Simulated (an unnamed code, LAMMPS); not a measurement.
# Glassy 57SiO2-27Al2O3-16BaO (mol %) (149 atoms): cheaper and dearer calculations compared

Aim: see how far forces, energy, pressure and gap of glassy 57SiO2-27Al2O3-16BaO (mol %) (149 atoms) move when the settings change, and what each change costs. A setting counts as converged where the r.m.s. difference of forces stays under 1 % of the r.m.s. force.

Method: Kohn-Sham DFT, PBE, PAW (set soft_2), plane waves, in the unnamed code.

## Step 1: The structure

The cell holds 149 atoms: 25 Si, 24 Al, 7 Ba and 93 O. Its edges and angles: a = 12.514 Å, b = 12.514 Å, c = 12.514 Å, α = 90.0°, β = 90.0°, γ = 90.0°. 149 atoms (25 Si, 24 Al, 7 Ba, 93 O) placed at random at 3.22 g/cm³, melted at 4000 K for 10 ps at fixed volume with the Morse and Coulomb pair potential with partial charges (Pedone, Malavasi, Menziani, Cormack and Segre, J. Phys. Chem. B 110, 11780 (2006)). Quenched from 4000 K to 300 K at 25 K/ps and fixed volume, held 5 ps.

Before any run, some limits are plain. The quench rate of 25 K/ps is many orders above laboratory rates, so the cell is likely richer in defects and strain than a real sample. The starting topology of bonds comes from the classical model, and needn't be the one that DFT or experiment would give. Only the Γ point is sampled, in a cell whose shortest periodic width is 13 Å. No spin–orbit coupling is included, so levels derived from the heavy atoms are approximate.

## Step 2: Making the structure

A classical potential supplies the starting structure, since it reaches far longer times than DFT.

This step: classical MD, Morse and Coulomb pair potential with partial charges (Pedone, Malavasi, Menziani, Cormack and Segre, J. Phys. Chem. B 110, 11780 (2006)) (LAMMPS 22 Jul 2025 - Update 4).

Contents of in.lmp:

```
# melt-quench of Si25Al24Ba7O93
units metal
atom_style charge
boundary p p p
region box block 0 12.5140 0 12.5140 0 12.5140
create_box 4 box
mass 1 28.0850   # Si
mass 2 26.9815   # Al
mass 3 137.3270   # Ba
mass 4 15.9990   # O
create_atoms 1 random 25 254758 NULL overlap 1.5 maxtry 2000
create_atoms 2 random 24 254765 NULL overlap 1.5 maxtry 2000
create_atoms 3 random 7 254772 NULL overlap 1.5 maxtry 2000
create_atoms 4 random 93 254779 NULL overlap 1.5 maxtry 2000
pair_style hybrid/overlay pedone 5.5 coul/long 8.0
pair_coeff * * coul/long
pair_coeff 1 4 pedone 0.340554 2.006700 2.100000 1   # Si-O
pair_coeff 2 4 pedone 0.361581 1.900442 2.164818 0.9   # Al-O
pair_coeff 3 4 pedone 0.065011 1.547596 3.393410 5   # Ba-O
pair_coeff 4 4 pedone 0.042395 1.379316 3.618701 22   # O-O
set type 1 charge 2.4
set type 2 charge 1.8
set type 3 charge 1.2
set type 4 charge -1.2
kspace_style pppm 1.0e-4
neigh_modify delay 0 every 1 check yes
thermo_style custom step time temp pe press density
thermo_modify norm yes
timestep 0.002
thermo 100
min_style cg
minimize 1e-4 1e-4 200 2000
reset_timestep 0
velocity all create 4000 254759 mom yes dist gaussian
# [... 11 lines left out ...]
fix md all nvt temp 4000 300 0.2
run 74000 post no
unfix md
thermo 1250
fix md all nvt temp 300 300 0.2
run 2500 post no
unfix md
write_dump all custom glass.dump id type xs ys zs modify sort id
```

The run is started by

```sh
> lmp -in in.lmp -log none -nocite
```

Numbers of over 12 decimals in the logs are rounded to 6 here.

The log of the run:

```text
LAMMPS (22 Jul 2025 - Update 4)
Created orthogonal box = (0 0 0) to (12.514 12.514 12.514)
Created 25 atoms
Created 24 atoms
Created 7 atoms
Created 93 atoms
PPPM initialization ...
  G vector (1/distance) = 0.39011539
  grid = 15 15 15
  estimated relative force accuracy = 3.9802089e-05
   Step          Time           Temp          PotEng         Press         Density
         0   0              0              0.43486567     747910.46      3.2189619
        95   0.19           0             -14.891092     -21932.238      3.2189619
Minimization stats:
  Stopping criterion = energy tolerance
  Energy initial, next-to-last, final =
     0.434865672213525  -14.8897397165835   -14.891091802306
  Force two-norm initial, final = 418.74101 2.6224
  Iterations, force evaluations = 95 123
   Step          Time           Temp          PotEng         Press         Density
         0   0              4000          -14.891092      19775.534      3.2189619
       500   1              2106.0159     -14.685523      11884.4        3.2189619
      1000   2              2036.7036     -14.725762      7521.8845      3.2189619
   Step          Time           Temp          PotEng         Press         Density
      1000   2              2036.7036     -14.725762      7521.8845      3.2189619
      1666   3.332          4409.0196     -14.294884      42745.453      3.2189619
      2499   4.998          4038.059      -14.330094      28114.419      3.2189619
      3332   6.664          3340.0156     -14.334536      35210.48       3.2189619
      4165   8.33           3819.9339     -14.362034      8091.4116      3.2189619
      4998   9.996          4515.8052     -14.382551      63464.708      3.2189619
      5831   11.662         3716.8252     -14.377794      3948.9307      3.2189619
[... 1 line left out ...]
   Step          Time           Temp          PotEng         Press         Density
[... 11 lines left out ...]
     80000   160            299.31912     -15.005723     -29456.419      3.2189619
   Step          Time           Temp          PotEng         Press         Density
     80000   160            299.31912     -15.005723     -29456.419      3.2189619
     81250   162.5          291.78402     -15.006258     -27935.049      3.2189619
     82500   165            268.47688     -15.009766     -25609.93       3.2189619
```

## Step 3: Plane-wave single point

The first run fixes the reference, at a cutoff of 420 eV.

Contents of input.yaml:

```yaml
crystal:
  lattice:
    - [12.514, 0.0, 0.0]
    - [0.0, 12.514, 0.0]
    - [0.0, 0.0, 12.514]
  atoms:
    - { symbol: Si, position: [0.13922, 0.48765, 0.59244] }
    - { symbol: Si, position: [0.63636, 0.05642, 0.9722] }
    - { symbol: Si, position: [0.7583, 0.4223, 0.84748] }
    - { symbol: Si, position: [0.36987, 0.23867, 0.54512] }
    - { symbol: Si, position: [0.77563, 0.75472, 0.15499] }
    - { symbol: Si, position: [0.58658, 0.90471, 0.16986] }
    - { symbol: Si, position: [0.79088, 0.57333, 0.33049] }
    - { symbol: Si, position: [0.43089, 0.38703, 0.85768] }
    - { symbol: Si, position: [0.86486, 0.59286, 0.9703] }
    - { symbol: Si, position: [0.97738, 0.05968, 0.92841] }
    - { symbol: Si, position: [0.2105, 0.55646, 0.02337] }
    - { symbol: Si, position: [0.65084, 0.00541, 0.40128] }
    - { symbol: Si, position: [0.00357, 0.07022, 0.50962] }
    - { symbol: Si, position: [0.07765, 0.34693, 0.29122] }
    - { symbol: Si, position: [0.13985, 0.5926, 0.26212] }
    - { symbol: Si, position: [0.22677, 0.08967, 0.96768] }
    - { symbol: Si, position: [0.25403, 0.92789, 0.42663] }
    - { symbol: Si, position: [0.69229, 0.28662, 0.0425] }
    - { symbol: Si, position: [0.77311, 0.69071, 0.69757] }
    - { symbol: Si, position: [0.35983, 0.72395, 0.64851] }
    - { symbol: Si, position: [0.66684, 0.26041, 0.4065] }
    - { symbol: Si, position: [0.23611, 0.30842, 0.09735] }
    - { symbol: Si, position: [0.1091, 0.0273, 0.27486] }
    - { symbol: Si, position: [0.98874, 0.29976, 0.9021] }
    - { symbol: Si, position: [0.38906, 0.55431, 0.29717] }
    - { symbol: Al, position: [0.18644, 0.44701, 0.81743] }
    - { symbol: Al, position: [0.57834, 0.46468, 0.42982] }
    - { symbol: Al, position: [0.59956, 0.35537, 0.65642] }
    - { symbol: Al, position: [0.36453, 0.79649, 0.25049] }
    - { symbol: Al, position: [0.46516, 0.36627, 0.11881] }
    - { symbol: Al, position: [0.39093, 0.49168, 0.55844] }
    - { symbol: Al, position: [0.54134, 0.57233, 0.72845] }
    [... 111 atom lines left out ...]
    - { symbol: O, position: [0.78122, 0.27702, 0.35854] }
    - { symbol: O, position: [0.32082, 0.6156, 0.99688] }
    - { symbol: O, position: [0.96371, 0.17336, 0.85705] }
    - { symbol: O, position: [0.77441, 0.95322, 0.69517] }
    - { symbol: O, position: [0.99266, 0.28845, 0.02504] }
    - { symbol: O, position: [0.51646, 0.44049, 0.76767] }
kpoints:
  mp_grid: { grid: [1, 1, 1] }
hamiltonian:
  xc: pbe
scf:
  occupations: { method: fixed }
output:
  forces: true
  stress: true
  populations: true
  dos:
    method: { smearing: { sigma: 0.08 } }
    de: 0.1
    projected: { site_lists: { Al: [Al], Ba: [Ba], O: [O], Si: [Si] } }
  eigenvalues: true
  write_density: true
  write_potential: true
  volumetric_format: npy
  elf: true
```

The run is started by

```sh
> dft run input.yaml --threads 8 --pin off --max-ram 15872MiB --backend cpu --events-out ev --progress --plain --runs-dir out
```

The log of the run:

```text
Engine: dft, aarch64-unknown-linux-gnu
Pseudopotentials: kind: paw
Pseudopotential: Si, paw, valence charge 4, recommended cutoff 420 eV (normal), Si.paw
Pseudopotential: Al, paw, valence charge 3, recommended cutoff 420 eV (normal), Al.paw
Pseudopotential: Ba, paw, valence charge 10, recommended cutoff 420 eV (normal), Ba.paw
Pseudopotential: O, paw, valence charge 6, recommended cutoff 420 eV (normal), O.paw
Functional definition: PBE
  parameter kappa = 0.804
  parameter beta = 0.066725
  exchange = pbe_x(kappa = kappa, mu = beta*pi^2/3)
  correlation = pbe_c(beta = beta)
Crystal: 149 atoms, lattice volume = 1959.695 Å³
Basis set: ecut = 420 eV, 38401 PW (Γ), exchange–correlation on 180×180×180 points (8 copies of the dense FFT grid, shifted against one another)
Bands: 549, of which v1, the nominal top of the filled ones, is band 400 counted from 1 (399 counted from 0)
Symmetry: 1 space group operations
Space group: P1 (ITA 1), of the structure as read, at distance tolerance 1.3e-4 Å
k-points: 1
Non-local potential: Si, projectors of the file, l = 0: 2, l = 1: 2, l = 2: 2
Non-local potential: Al, projectors of the file, l = 0: 2, l = 1: 2, l = 2: 1
Non-local potential: Ba, projectors of the file, l = 0: 3, l = 1: 2, l = 2: 2, l = 3: 2
Non-local potential: O, projectors of the file, l = 0: 2, l = 1: 2, l = 2: 1
PAW form: soft (Blöchl's): semilocal exchange-correlation on the pseudo side does not see the compensation charge
PAW one-centre angular grid: Si, 110 points (default); XC on 64 Gauss nodes
PAW one-centre angular grid: Al, 110 points (default); XC on 64 Gauss nodes
PAW one-centre angular grid: Ba, 194 points (default); XC on 64 Gauss nodes
PAW one-centre angular grid: O, 110 points (default); XC on 64 Gauss nodes
Initial density: superposition of atomic densities (neutral atoms: chi_scale 0, normalization atom), corrected by the library's trained network
Initial wavefunctions: pseudopotential atomic-orbital guess
Functional: x = pbe(κ = 0.804, μ = 0.219515), c = pbe(β = 0.066725)
SCF iter   1: F=—  HF=-123391.075220 eV  |F-HF|=—  |Δ(HF+E_count)|=         —  Δρ=2.08e-3  dr2=1.13e-1  ethr=1.77e-3  ⟨swp⟩=5.0  Hψ=2130  notcnv=0  defer=147
preconditioner: auto → Resta (q_TF=auto, 2.350 Å⁻¹)  ε∞=3.4  [insulator: Δε(μ)=3.472 eV  Ē_g=15.187 eV  n_scr=436 (ndim 8)  ℏωp=23.5 eV  f_vac=0.079  ε∞_Penn≈3.4]
SCF iter   2: F=—  HF=-123391.083819 eV  |F-HF|=—  |Δ(HF+E_count)|=   8.60e-3  Δρ=1.13e-3  dr2=2.88e-2  ethr=1.41e-5  ⟨swp⟩=3.0  Hψ=1033  notcnv=0  defer=147
SCF iter   3: F=—  HF=-123391.088811 eV  |F-HF|=—  |Δ(HF+E_count)|=   4.99e-3  Δρ=5.22e-4  dr2=7.38e-3  ethr=3.60e-6  ⟨swp⟩=2.0  Hψ=739  notcnv=0  defer=147
SCF iter   4: F=—  HF=-123391.088667 eV  |F-HF|=—  |Δ(HF+E_count)|=   1.45e-4  Δρ=1.47e-4  dr2=5.03e-4  ethr=9.23e-7  ⟨swp⟩=2.0  Hψ=739  notcnv=0  defer=147
SCF iter   5: F=—  HF=-123391.088803 eV  |F-HF|=—  |Δ(HF+E_count)|=   1.36e-4  Δρ=8.93e-5  dr2=1.34e-4  ethr=6.29e-8  ⟨swp⟩=2.0  Hψ=724  notcnv=0  defer=147
SCF iter   6: F=—  HF=-123391.088802 eV  |F-HF|=—  |Δ(HF+E_count)|=   4.48e-7  Δρ=3.21e-5  dr2=1.89e-5  ethr=1.67e-8  ⟨swp⟩=2.0  Hψ=778  notcnv=0  defer=146
SCF iter   7: F=—  HF=-123391.094147 eV  |F-HF|=—  |Δ(HF+E_count)|=   5.34e-3  Δρ=1.05e-5  dr2=2.11e-6  ethr=2.37e-9  ⟨swp⟩=2.0  Hψ=940  notcnv=0  defer=145
SCF iter   8: F=—  HF=-123391.094149 eV  |F-HF|=—  |Δ(HF+E_count)|=   2.00e-6  Δρ=7.69e-6  dr2=9.42e-7  ethr=2.64e-10  ⟨swp⟩=2.0  Hψ=795  notcnv=0  defer=145
SCF iter   9: F=-123391.094149 eV  HF=-123391.094149 eV  |F-HF|=2.72e-8  |Δ(HF+E_count)|=   1.07e-8  Δρ=1.54e-6  dr2=4.59e-8  ethr=1.25e-11  ⟨swp⟩=23.0  Hψ=6114  notcnv=0
SCF 1 converged in 9 iterations: F = -123391.094149 eV  dr2 = 4.59e-8
  greatest PAW one-centre occupation: 0.955 electrons in one spin orbital (limit 2), on the Ba atom at site 55 (counted from 0), in its partial waves of l = 0
SCF converged after 9 iterations
Free energy (F): -123391.094149 eV
Harris-Foulkes:  -123391.094149 eV  (|F-HF|=2.72e-8)
Internal energy: -123391.094149 eV  (E = F + TS)
E sigma→0 (E₀):  -123391.094149 eV
Fermi energy:    5.108628 eV
--- Per-component energies (eV) ---
  E_band       = -2376.666926
  E_kinetic    = 19536.023496
  E_local      = -46854.291623  (includes V_loc(G=0)·N_el)
  E_nonlocal   = 5717.019901
  E_hartree    = 17375.006583
  E_xc         = -10474.387859
  E_vxc        = -11703.503811  (∫ρ·V_xc dr)
  E_paw        = -75406.438108  (= ΣΔE_a)
  E_vpaw       = -3822.156518  (= ΣTr[D̂ρ^β])
  E_aug_tail   = 0.237003  (compensation charges beyond the density's cutoff)
  E_ewald      = -33284.263542
  E_smearing   = -0.000000  (= −TS)
  E_closure    = -0.000000  (closes the sum)
  Σ components = -123391.094149   (vs F -123391.094149, Δ=0.00e0)
--- Forces (eV/Å), atoms counted from 1 ---
  atom   1  Si    -0.88556487    -1.86852185     1.47137721
  atom   2  Si    -0.67174197    -2.83591698    -1.57998155
  atom   3  Si     2.20864380    -2.31784179     1.26543498
  atom   4  Si    -3.17425352    -1.30580988     2.86488691
  atom   5  Si     0.37753287     0.14328799    -0.78297932
  atom   6  Si    -0.32035061     2.01661799     1.31591590
  atom   7  Si     1.44081078    -1.25494005     1.84232070
  atom   8  Si     0.10235502    -0.34759333     1.28563397
  atom   9  Si     1.38626883    -1.06596565     2.79326043
  atom  10  Si     0.64533990     1.97314012     0.14579836
  atom  11  Si     1.79150497    -2.00909362     1.85823604
  atom  12  Si     0.35186268     0.67695429     1.12641563
  atom  13  Si     2.22416633     2.08013754    -1.91670862
  atom  14  Si     1.39589779     0.19165510    -1.79127730
[...]
atom 148  O      0.20118389    -0.06991293     4.53608789
  atom 149  O      0.07285060    -0.69537017    -0.00520636
  max |Σ_I F_I| component: 1.41e-4 eV/Å
--- Stress (GPa, compression-positive) ---
        7.611327       0.851316       1.079265
        0.851330       4.783664      -0.560003
        1.079268      -0.559998       2.941850
  P = ⅓ Tr σ = 5.1123 GPa (51.123 kbar)
--- Band table (eV) ---
  k-point 0: bands = ["-22.3051", "-22.0818", "-22.0588", "-21.7747", [... 533 levels ...], "13.9619", "13.9808", "14.0253", "14.0404", "14.0689", "14.0880", "14.1095", "14.1105", "14.1392", "14.1531", "14.1785", "14.2002"]
--- Löwdin populations: 149 sites ---
  site symbol       q [e]
     0     Si      2.2671
     1     Si      2.2754
     2     Si      2.2762
[...]
148      O      6.8038
  spilling = 0.011802 (of n_electrons = 800.000000)
```

Wall time 29 s (8 threads of Arm Neoverse V2, shared host); peak memory 3.1 GiB; 3.6 min of CPU time.

Read from the output:

* free energy: -123391.0941 eV
* free energy per atom: -828.1281 eV/atom
* SCF cycles: 9
* pressure: 5.112 GPa
* r.m.s. force component: 1.322 eV/Å
* longest force: 5.613 eV/Å
* Fermi energy: 5.109 eV
* gap (highest filled to lowest empty level): 3.343 eV
* spilling of the projection: 0.0118

The r.m.s. force component of 1.3 eV/Å and the pressure of 5.1 GPa set the scale for the differences below.

(Continued in part 2 of 3.)

[Logs are printed without paths, hosts, clocks, repeated set-up lines and the standing remarks that a program may print on its own settings, such as how far it seeks lower states.]

[Hosts, paths, dates, database ids (printed as entryN), source tags and the programs' standing remarks are cut or masked in the printed files.]
